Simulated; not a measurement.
# Sn_Mg (0) in a 72-atom cell of MgF2 (P4_2/mnm)

How does the lattice of MgF2 (P4_2/mnm) respond to Sn_Mg at charge 0, and which states lie at the filling edge? The model is a cell of 72 host atoms with 1 Mg taken out and 1 Sn put in.

Calculated with an electronic-structure code; plane-wave PAW DFT, PBEsol; relaxation and single points of a defect supercell.

## Step 1: The starting structure

The cell holds 72 atoms: 23 Mg, 48 F and 1 Sn. Its edges and angles: a = 9.279 Å, b = 9.279 Å, c = 9.191 Å, α = 90.0°, β = 90.0°, γ = 90.0°. It derives from MgF2 (space group P4_2/mnm). Nearest the centre at fractional (0.500, 0.500, 0.667): Sn68 at 0.00 Å, F15 at 1.99 Å, F71 at 1.99 Å, F28 at 2.00 Å, F54 at 2.00 Å, F34 at 2.00 Å, F48 at 2.00 Å, Mg62 at 3.06 Å.

As a file:

```xyz
72
Lattice="9.2787 0.0000 0.0000 0.0000 9.2787 0.0000 0.0000 0.0000 9.1909" Properties=species:S:1:pos:R:3 pbc="T T T"
Mg    2.3197    2.3197    1.5318
Mg    0.0000    0.0000    0.0000
F     3.2315    3.2315    0.0000
F     3.7276    0.9118    1.5318
F     1.4079    1.4079    0.0000
F     0.9118    3.7276    1.5318
Mg    2.3197    2.3197    4.5955
Mg    0.0000    0.0000    3.0636
F     3.2315    3.2315    3.0636
F     3.7276    0.9118    4.5955
F     1.4079    1.4079    3.0636
F     0.9118    3.7276    4.5955
Mg    2.3197    2.3197    7.6591
Mg    0.0000    0.0000    6.1273
F     3.2315    3.2315    6.1273
F     3.7276    0.9118    7.6591
F     1.4079    1.4079    6.1273
F     0.9118    3.7276    7.6591
Mg    2.3197    6.9591    1.5318
Mg    0.0000    4.6394    0.0000
F     3.2315    7.8709    0.0000
F     3.7276    5.5512    1.5318
F     1.4079    6.0472    0.0000
F     0.9118    8.3669    1.5318
Mg    2.3197    6.9591    4.5955
Mg    0.0000    4.6394    3.0636
F     3.2315    7.8709    3.0636
F     3.7276    5.5512    4.5955
F     1.4079    6.0472    3.0636
F     0.9118    8.3669    4.5955
Mg    2.3197    6.9591    7.6591
Mg    0.0000    4.6394    6.1273
F     3.2315    7.8709    6.1273
F     3.7276    5.5512    7.6591
F     1.4079    6.0472    6.1273
F     0.9118    8.3669    7.6591
Mg    6.9591    2.3197    1.5318
Mg    4.6394    0.0000    0.0000
F     7.8709    3.2315    0.0000
F     8.3669    0.9118    1.5318
F     6.0472    1.4079    0.0000
F     5.5512    3.7276    1.5318
Mg    6.9591    2.3197    4.5955
Mg    4.6394    0.0000    3.0636
F     7.8709    3.2315    3.0636
F     8.3669    0.9118    4.5955
F     6.0472    1.4079    3.0636
F     5.5512    3.7276    4.5955
Mg    6.9591    2.3197    7.6591
Mg    4.6394    0.0000    6.1273
F     7.8709    3.2315    6.1273
F     8.3669    0.9118    7.6591
F     6.0472    1.4079    6.1273
F     5.5512    3.7276    7.6591
Mg    6.9591    6.9591    1.5318
Mg    4.6394    4.6394    0.0000
F     7.8709    7.8709    0.0000
F     8.3669    5.5512    1.5318
F     6.0472    6.0472    0.0000
F     5.5512    8.3669    1.5318
Mg    6.9591    6.9591    4.5955
Mg    4.6394    4.6394    3.0636
F     7.8709    7.8709    3.0636
F     8.3669    5.5512    4.5955
F     6.0472    6.0472    3.0636
F     5.5512    8.3669    4.5955
Mg    6.9591    6.9591    7.6591
Sn    4.6394    4.6394    6.1273
F     7.8709    7.8709    6.1273
F     8.3669    5.5512    7.6591
F     6.0472    6.0472    6.1273
F     5.5512    8.3669    7.6591
```

Screening for the image-charge correction: ε∞ = (2.03, 2.03, 2.06), ε0 = (5.73, 5.73, 4.84), from a response run on this crystal (DFPT, PBEsol) at that run's own cell.

The cell's shortest repeat is 9.2 Å.

## Step 2: Relaxation, PBEsol

Each atom starts 0.05 Å or so off its site in a random direction: a symmetric start keeps its symmetry, and would miss off-centre moves and Jahn–Teller distortions. Forces are taken at one point at (¼, ¼, ¼).

Input file q0.relax/input.yaml:

```yaml
crystal:
  lattice:
    - [4.63936861, 0.0, 0.0]
    - [0.0, 4.63936861, 0.0]
    - [0.0, 0.0, 3.06364118]
  atoms:
    - { symbol: Mg, position: [0.5, 0.5, 0.5] }
    - { symbol: Mg, position: [0.0, 0.0, 0.0] }
    - { symbol: F, position: [0.69653738, 0.69653738, 0.0] }
    - { symbol: F, position: [0.80346262, 0.19653738, 0.5] }
    - { symbol: F, position: [0.30346262, 0.30346262, 0.0] }
    - { symbol: F, position: [0.19653738, 0.80346262, 0.5] }
  supercell: [2, 2, 3]
  defects: [{ substitution: { at: 67, symbol: Sn } }]
basis:
  ecutwfc: 420
  xc_grid: 2
hamiltonian:
  xc: pbesol
  pseudopotentials: { kind: paw, paw: { folder: soft_1 }, xc_functional: pbe }
kpoints:
  mp_grid: { grid: [1, 1, 1], shift: [0.25, 0.25, 0.25] }
scf:
  occupations: { method: fixed }
  max_iter: 80
output:
  forces: true
  charged_corrections: { epsilon: [2.03, 2.03, 2.06], static_epsilon: [5.73, 5.73, 4.84] }
relax:
  f_tol: 0.02
  max_steps: 80
  random_displacement: { amplitude: 0.05, seed: 8218 }
checkpoint:
  write: "../q0.relax.run"
  compress: false
  write_wavefunctions: true
  write_every: 100000
```

Launch:

```console
dft run input.yaml --threads 8 --pin off --max-ram 15073MiB --backend cpu --events-out ev --progress --plain --runs-dir out
```

Numbers of over 12 decimals in the logs are rounded to 6 here.

Log:

```text
[... repeated set-up lines and file paths are left out, and long positions are rounded to six places ...]
Engine: dft, x86_64-unknown-linux-gnu
Pseudopotentials: kind: paw
Pseudopotential: Mg, paw, valence charge 10, recommended cutoff 420 eV (normal), soft_1/Mg.paw
Pseudopotential: F, paw, valence charge 7, recommended cutoff 420 eV (normal), soft_1/F.paw
Pseudopotential: Sn, paw, valence charge 14, recommended cutoff 420 eV (normal), soft_1/Sn.paw
Functional definition: PBEsol
  exchange = pbesol_x
  correlation = pbesol_c
Crystal: 72 atoms, lattice volume = 791.292 Å³
Basis set: ecut = 420 eV, 15483 PW (Γ), exchange–correlation on 128×128×128 points (8 copies of the dense FFT grid, shifted against one another)
Bands: 362, of which v1, the nominal top of the filled ones, is band 290 counted from 1 (289 counted from 0)
Symmetry: 1 space group operations
k-points: 1
Non-local potential: Mg, projectors of the file, l = 0: 3, l = 1: 2, l = 2: 1
Non-local potential: F, projectors of the file, l = 0: 2, l = 1: 2, l = 2: 1
Non-local potential: Sn, projectors of the file, l = 0: 2, l = 1: 2, l = 2: 2, l = 3: 1
PAW form: soft (Blöchl's): semilocal exchange-correlation on the pseudo side does not see the compensation charge
PAW frozen core: Mg, regenerated for the run's functional, and the local potential with it (the file was generated under x = pbe(κ = 0.804, μ = 0.219515), c = pbe(β = 0.066725))
PAW frozen core: F, regenerated for the run's functional, and the local potential with it (the file was generated under x = pbe(κ = 0.804, μ = 0.219515), c = pbe(β = 0.066725))
PAW frozen core: Sn, regenerated for the run's functional, and the local potential with it (the file was generated under x = pbe(κ = 0.804, μ = 0.219515), c = pbe(β = 0.066725))
PAW one-centre angular grid: Mg, 110 points (default); XC on 64 Gauss nodes
PAW one-centre angular grid: F, 110 points (default); XC on 64 Gauss nodes
PAW one-centre angular grid: Sn, 590 points (default); XC on 64 Gauss nodes
Initial density: superposition of atomic densities (chi_scale 0.1, normalization cell, long waves kept (reshape's long-wave potential 0.12 eV rms))
Initial wavefunctions: pseudopotential atomic-orbital guess
Functional: x = pbesol(κ = 0.804, μ = 0.123457), c = pbesol(β = 0.046)
SCF iter   1: F=—  HF=-88485.469152 eV  |F-HF|=—  |Δ(HF+E_count)|=         —  Δρ=1.16e-1  dr2=7.28e1  ethr=3.10e-3  ⟨swp⟩=5.0  Hψ=1074  notcnv=0  defer=69
preconditioner: auto → Resta (q_TF=auto, 2.591 Å⁻¹)  ε∞=3.0  [insulator: Δε(μ)=2.204 eV  Ē_g=18.319 eV  n_scr=250 (ndim 8)  ℏωp=25.9 eV  f_vac=0.004  ε∞_Penn≈3.0]
SCF iter   2: F=—  HF=-88463.085828 eV  |F-HF|=—  |Δ(HF+E_count)|=    2.24e1  Δρ=4.73e-2  dr2=1.55e1  ethr=3.10e-3  ⟨swp⟩=3.0  Hψ=661  notcnv=0  defer=69
SCF iter   3: F=—  HF=-88459.989434 eV  |F-HF|=—  |Δ(HF+E_count)|=    3.10e0  Δρ=1.84e-2  dr2=2.87e0  ethr=2.66e-3  ⟨swp⟩=3.0  Hψ=658  notcnv=0  defer=68
SCF iter   4: F=—  HF=-88459.289984 eV  |F-HF|=—  |Δ(HF+E_count)|=   6.99e-1  Δρ=4.14e-3  dr2=1.67e-1  ethr=4.94e-4  ⟨swp⟩=4.0  Hψ=589  notcnv=0  defer=68
SCF iter   5: F=—  HF=-88459.289817 eV  |F-HF|=—  |Δ(HF+E_count)|=   1.67e-4  Δρ=1.43e-3  dr2=1.14e-2  ethr=2.87e-5  ⟨swp⟩=2.0  Hψ=584  notcnv=0  defer=70
SCF iter   6: F=—  HF=-88459.300208 eV  |F-HF|=—  |Δ(HF+E_count)|=   1.04e-2  Δρ=9.40e-4  dr2=4.06e-3  ethr=1.96e-6  ⟨swp⟩=2.0  Hψ=494  notcnv=0  defer=70
SCF iter   7: F=—  HF=-88459.301547 eV  |F-HF|=—  |Δ(HF+E_count)|=   1.34e-3  Δρ=1.58e-4  dr2=1.34e-4  ethr=6.99e-7  ⟨swp⟩=2.0  Hψ=494  notcnv=0  defer=70
SCF iter   8: F=—  HF=-88459.301731 eV  |F-HF|=—  |Δ(HF+E_count)|=   1.84e-4  Δρ=5.14e-5  dr2=1.37e-5  ethr=2.32e-8  ⟨swp⟩=2.0  Hψ=492  notcnv=0  defer=70
SCF iter   9: F=-88459.301744 eV  HF=-88459.301744 eV  |F-HF|=3.62e-8  |Δ(HF+E_count)|=   1.35e-5  Δρ=1.73e-5  dr2=1.54e-6  ethr=1.72e-9  ⟨swp⟩=4.0  Hψ=1144  notcnv=0
SCF 1 converged in 9 iterations: F = -88459.301744 eV  dr2 = 1.54e-6
  greatest PAW one-centre occupation: 1.000 electrons in one spin orbital (limit 2), on the Mg atom at site 60 (counted from 0), in its partial waves of l = 0
relax step   1: F+E_penalty+E_count = -88459.30174435 eV  Δ(F+E_penalty+E_count) = +0.000e0 eV  max|allowed force component| = 3.670e0 eV/Å  Δτ_max = 0.0000 Å  (9 SCF iters, dr2 threshold 1.00e-5 eV, accepted)
[... the SCF cycles and remarks between the steps are left out from here to the last step ...]
relax step   2: F+E_penalty+E_count = -88462.26390163 eV  Δ(F+E_penalty+E_count) = -2.962e0 eV  max|allowed force component| = 1.493e0 eV/Å  Δτ_max = 0.1727 Å  (6 SCF iters, dr2 threshold 1.00e-4 eV, accepted)
relax step   3: F+E_penalty+E_count = -88463.18033401 eV  Δ(F+E_penalty+E_count) = -9.164e-1 eV  max|allowed force component| = 3.235e-1 eV/Å  Δτ_max = 0.1721 Å  (6 SCF iters, dr2 threshold 1.00e-4 eV, accepted)
relax step   4: F+E_penalty+E_count = -88463.22145530 eV  Δ(F+E_penalty+E_count) = -4.112e-2 eV  max|allowed force component| = 5.516e-2 eV/Å  Δτ_max = 0.0321 Å  (5 SCF iters, dr2 threshold 6.54e-6 eV, accepted)
relax step   5: F+E_penalty+E_count = -88463.22221916 eV  Δ(F+E_penalty+E_count) = -7.639e-4 eV  max|allowed force component| = 7.757e-3 eV/Å  Δτ_max = 0.0032 Å  (5 SCF iters, accepted)
relax step   6: F+E_penalty+E_count = -88463.22229252 eV  Δ(F+E_penalty+E_count) = -7.337e-5 eV  max|allowed force component| = 5.128e-3 eV/Å  Δτ_max = 0.0019 Å  (5 SCF iters, accepted)
relax step   7: F+E_penalty+E_count = -88463.22233222 eV  Δ(F+E_penalty+E_count) = -3.970e-5 eV  max|allowed force component| = 4.149e-3 eV/Å  Δτ_max = 0.0028 Å  (5 SCF iters, accepted)
relax step   8: F+E_penalty+E_count = -88463.22236452 eV  Δ(F+E_penalty+E_count) = -3.230e-5 eV  max|allowed force component| = 4.741e-3 eV/Å  Δτ_max = 0.0028 Å  (5 SCF iters, accepted)
relax step   9: F+E_penalty+E_count = -88463.22251571 eV  Δ(F+E_penalty+E_count) = -1.512e-4 eV  max|allowed force component| = 1.044e-2 eV/Å  Δτ_max = 0.0143 Å  (6 SCF iters, accepted)
relax step  10: F+E_penalty+E_count = -88463.20725732 eV  Δ(F+E_penalty+E_count) = +1.526e-2 eV  max|allowed force component| = 1.759e-1 eV/Å  Δτ_max = 0.1914 Å  (8 SCF iters, rejected (line search))
relax step  11: F+E_penalty+E_count = -88463.22269252 eV  Δ(F+E_penalty+E_count) = -1.768e-4 eV  max|allowed force component| = 1.379e-2 eV/Å  Δτ_max = 0.0103 Å  (9 SCF iters, accepted)
relax step  12: F+E_penalty+E_count = -88463.22295868 eV  Δ(F+E_penalty+E_count) = -2.662e-4 eV  max|allowed force component| = 1.760e-2 eV/Å  Δτ_max = 0.0113 Å  (6 SCF iters, accepted)
relax step  13: F+E_penalty+E_count = -88463.22335280 eV  Δ(F+E_penalty+E_count) = -3.941e-4 eV  max|allowed force component| = 2.414e-2 eV/Å  Δτ_max = 0.0144 Å  (6 SCF iters, accepted)
relax step  14: F+E_penalty+E_count = -88463.22390332 eV  Δ(F+E_penalty+E_count) = -5.505e-4 eV  max|allowed force component| = 2.780e-2 eV/Å  Δτ_max = 0.0162 Å  (6 SCF iters, dr2 threshold 5.83e-7 eV, accepted)
relax step  15: F+E_penalty+E_count = -88463.22459732 eV  Δ(F+E_penalty+E_count) = -6.940e-4 eV  max|allowed force component| = 3.660e-2 eV/Å  Δτ_max = 0.0180 Å  (5 SCF iters, dr2 threshold 7.73e-7 eV, accepted)
relax step  16: F+E_penalty+E_count = -88463.20845672 eV  Δ(F+E_penalty+E_count) = +1.614e-2 eV  max|allowed force component| = 2.320e-1 eV/Å  Δτ_max = 0.1952 Å  (7 SCF iters, dr2 threshold 1.34e-6 eV, rejected (line search))
relax step  17: F+E_penalty+E_count = -88463.23130665 eV  Δ(F+E_penalty+E_count) = -6.709e-3 eV  max|allowed force component| = 5.330e-2 eV/Å  Δτ_max = 0.0976 Å  (8 SCF iters, accepted)
relax step  18: F+E_penalty+E_count = -88463.22966724 eV  Δ(F+E_penalty+E_count) = +1.639e-3 eV  max|allowed force component| = 4.773e-2 eV/Å  Δτ_max = 0.0642 Å  (6 SCF iters, dr2 threshold 2.84e-6 eV, rejected (line search))
SCF iter   1: F=—  HF=-88463.252471 eV  |F-HF|=—  |Δ(HF+E_count)|=         —  Δρ=3.08e-3  dr2=7.94e-2  ethr=1.37e-4  ⟨swp⟩=5.0  Hψ=652  notcnv=0  defer=70
SCF iter   2: F=—  HF=-88463.231211 eV  |F-HF|=—  |Δ(HF+E_count)|=   2.13e-2  Δρ=1.18e-3  dr2=5.90e-3  ethr=1.37e-5  ⟨swp⟩=3.0  Hψ=541  notcnv=0  defer=70
SCF iter   3: F=—  HF=-88463.230491 eV  |F-HF|=—  |Δ(HF+E_count)|=   7.21e-4  Δρ=4.36e-4  dr2=5.73e-4  ethr=1.02e-6  ⟨swp⟩=3.0  Hψ=534  notcnv=0  defer=70
SCF iter   4: F=—  HF=-88463.230660 eV  |F-HF|=—  |Δ(HF+E_count)|=   1.70e-4  Δρ=1.90e-4  dr2=1.39e-4  ethr=9.88e-8  ⟨swp⟩=2.0  Hψ=553  notcnv=0  defer=67
SCF iter   5: F=—  HF=-88463.230671 eV  |F-HF|=—  |Δ(HF+E_count)|=   1.11e-5  Δρ=2.41e-5  dr2=2.77e-6  ethr=2.39e-8  ⟨swp⟩=2.0  Hψ=558  notcnv=0  defer=65
SCF iter   6: F=—  HF=-88463.232481 eV  |F-HF|=—  |Δ(HF+E_count)|=   1.81e-3  Δρ=1.27e-5  dr2=7.44e-7  ethr=4.77e-10  ⟨swp⟩=2.0  Hψ=564  notcnv=0  defer=65
SCF iter   7: F=-88463.232481 eV  HF=-88463.232481 eV  |F-HF|=1.38e-8  |Δ(HF+E_count)|=   1.17e-7  Δρ=3.98e-6  dr2=8.09e-8  ethr=1.72e-11  ⟨swp⟩=3.0  Hψ=1296  notcnv=0
SCF 19 converged in 7 iterations: F = -88463.232481 eV  dr2 = 8.09e-8
relax step  19: F+E_penalty+E_count = -88463.23248114 eV  Δ(F+E_penalty+E_count) = -1.174e-3 eV  max|allowed force component| = 3.623e-3 eV/Å  Δτ_max = 0.0171 Å  (7 SCF iters, accepted)
NSCF: frozen V_eff on 1 k-points
the band table was solved once a step of the walk had ended and its energy, with any forces and stress, was formed, with the checks that follow a solve (1481 applications of the Hamiltonian). They found nothing against the state; [...]
SCF converged after 7 iterations
Free energy (F): -88463.232481 eV
Harris-Foulkes:  -88463.232481 eV  (|F-HF|=1.38e-8)
Internal energy: -88463.232481 eV  (E = F + TS)
E sigma→0 (E₀):  -88463.232481 eV
Fermi energy:    5.358863 eV
--- Per-component energies (eV) ---
  E_band       = -9540.258308
  E_kinetic    = 11354.585531
  E_local      = -65548.819374  (includes V_loc(G=0)·N_el)
  E_nonlocal   = 8842.232322
  E_hartree    = 23105.943976
  E_xc         = -4409.779770
  E_vxc        = -5615.005112  (∫ρ·V_xc dr)
  E_paw        = -20476.995764  (= ΣΔE_a)
  E_vpaw       = -4785.165839  (= ΣTr[D̂ρ^β])
  E_aug_tail   = 0.029292  (compensation charges beyond the density's cutoff)
  E_ewald      = -41334.104614
  E_core_change = 3.675921  (= ΣΔE_core)
  E_smearing   = -0.000000  (= −TS)
  E_closure    = 0.000000  (closes the sum)
  Σ components = -88463.232481   (vs F -88463.232481, Δ=0.00e0)
--- Forces (eV/Å), atoms counted from 1 ---
  atom   1  Mg     0.00011966    -0.00037351    -0.00001586
  atom   2  Mg     0.00033555     0.00008159     0.00000331
  [... 12 atoms left out ...]
  atom  15  F      0.00076321    -0.00112541    -0.00016603
  [... 12 atoms left out ...]
  atom  28  F     -0.00008506     0.00094440    -0.00059441
  [... 5 atoms left out ...]
  atom  34  F     -0.00010827     0.00087425     0.00033564
  atom  35  F      0.00027336    -0.00016770     0.00008306
  [... 12 atoms left out ...]
  atom  48  F     -0.00002092     0.00026033     0.00024263
  [... 5 atoms left out ...]
  atom  54  F     -0.00073522     0.00063906    -0.00038744
  [... 1 atom left out ...]
  atom  56  Mg     0.00034215    -0.00064006     0.00362347
  [... 5 atoms left out ...]
  atom  62  Mg     0.00038089    -0.00085213    -0.00344971
  [... 5 atoms left out ...]
  atom  68  Sn    -0.00033716     0.00064949     0.00061128
  [... 2 atoms left out ...]
  atom  71  F     -0.00000395    -0.00108955    -0.00051277
  [... 1 atom left out ...]
  max |Σ_I F_I| component: 1.97e-4 eV/Å
--- Band table (eV) ---
  k-point 0: bands = ["-68.0304", "-68.0299", "-67.9488", "-67.9485", [... 354 left out ...] "18.0649", "18.0866", "18.1097", "18.1728"]
--- Relaxed structure (19 steps of the walk, 16 accepted, 0 SCFs on fresh bases) ---
  F+E_penalty+E_count = -88463.23248114 eV   max|allowed force component| = 3.623e-3 eV/Å
  atoms:
    - { symbol: Mg, position: [0.252656, 0.249194, 0.166636] }
    - { symbol: Mg, position: [-0.000127, 0.000130, 0.001928] }
    [... 12 atoms left out ...]
    - { symbol: F, position: [0.341651, 0.321649, 0.666637] }
    [... 12 atoms left out ...]
    - { symbol: F, position: [0.388232, 0.611522, 0.457654] }
    [... 5 atoms left out ...]
    - { symbol: F, position: [0.388143, 0.611424, 0.875576] }
    - { symbol: F, position: [0.157532, 0.649455, 0.666616] }
    [... 12 atoms left out ...]
    - { symbol: F, position: [0.604022, 0.395970, 0.481511] }
    [... 5 atoms left out ...]
    - { symbol: F, position: [0.603995, 0.395930, 0.851722] }
    [... 1 atom left out ...]
    - { symbol: Mg, position: [0.502346, 0.497607, 0.008126] }
    [... 5 atoms left out ...]
    - { symbol: Mg, position: [0.502361, 0.497632, 0.325101] }
    [... 5 atoms left out ...]
    - { symbol: Sn, position: [0.484259, 0.515844, 0.666609] }
    [... 2 atoms left out ...]
    - { symbol: F, position: [0.678526, 0.658387, 0.666627] }
    [... 1 atom left out ...]
```

Elapsed: 70 s, on 8 threads of Intel Xeon at 2.60GHz (Ice Lake), shared host; peak memory 2 GiB; 8.2 min of CPU time.

Step by step:

```
step  energy less that of the first step (eV)  largest force component (eV/Å)
   1                                   0.0000                          3.6702
   2                                  -2.9622                          1.4932
   3                                  -3.8786                          0.3235
   4                                  -3.9197                          0.0552
   5                                  -3.9205                          0.0078
   6                                  -3.9205                          0.0051
   7                                  -3.9206                          0.0041
   8                                  -3.9206                          0.0047
   9                                  -3.9208                          0.0104
  10                                  -3.9055                          0.1759
  11                                  -3.9209                          0.0138
  12                                  -3.9212                          0.0176
  13                                  -3.9216                          0.0241
  14                                  -3.9222                          0.0278
  15                                  -3.9229                          0.0366
  16                                  -3.9067                          0.2320
  17                                  -3.9296                          0.0533
  18                                  -3.9279                          0.0477
  19                                  -3.9307                          0.0036
```

Relaxation steps 10, 16, 18 were tried and not accepted.

The atoms that moved most (Å, from the sites as typed, ahead of the random displacement, the mean shift of all atoms taken out):

```
atom      dx      dy      dz  length
 F28  -0.129   0.127  -0.389   0.429
 F34  -0.130   0.126   0.389   0.429
 F71   0.244   0.066   0.000   0.253
 F15  -0.066  -0.243   0.000   0.251
Sn68  -0.150   0.151   0.000   0.213
 F48   0.049  -0.049  -0.170   0.183
 F54   0.049  -0.050   0.169   0.183
 F23  -0.093   0.070   0.032   0.121
```

The largest force component ends at 0.0036 eV/Å, within the tolerance of 0.02 eV/Å. The energy fell by 3.93 eV, counted from the randomly displaced start.

Neighbours of Sn68 at the end:

```
atom  distance (Å)
 F15         2.236
 F71         2.236
 F28         2.296
 F34         2.296
 F48         2.317
 F54         2.317
Mg62         3.148
Mg56         3.148
```

(Part 1 of 2 ends here.)

[Logs are printed without paths, hosts, clocks, repeated set-up lines and the standing remarks that a program may print on its own settings, such as how far it seeks lower states.]

[Hosts, paths, dates, database ids (printed as entryN), source tags and the programs' standing remarks are cut or masked in the printed files.]

[A defect's name tells the site on which it was built; relaxed atoms can leave that site.]

[For some hosts the program warned that the k-mesh of the response run may be too coarse for force constants and the static dielectric constant; such warnings are not shown here.]
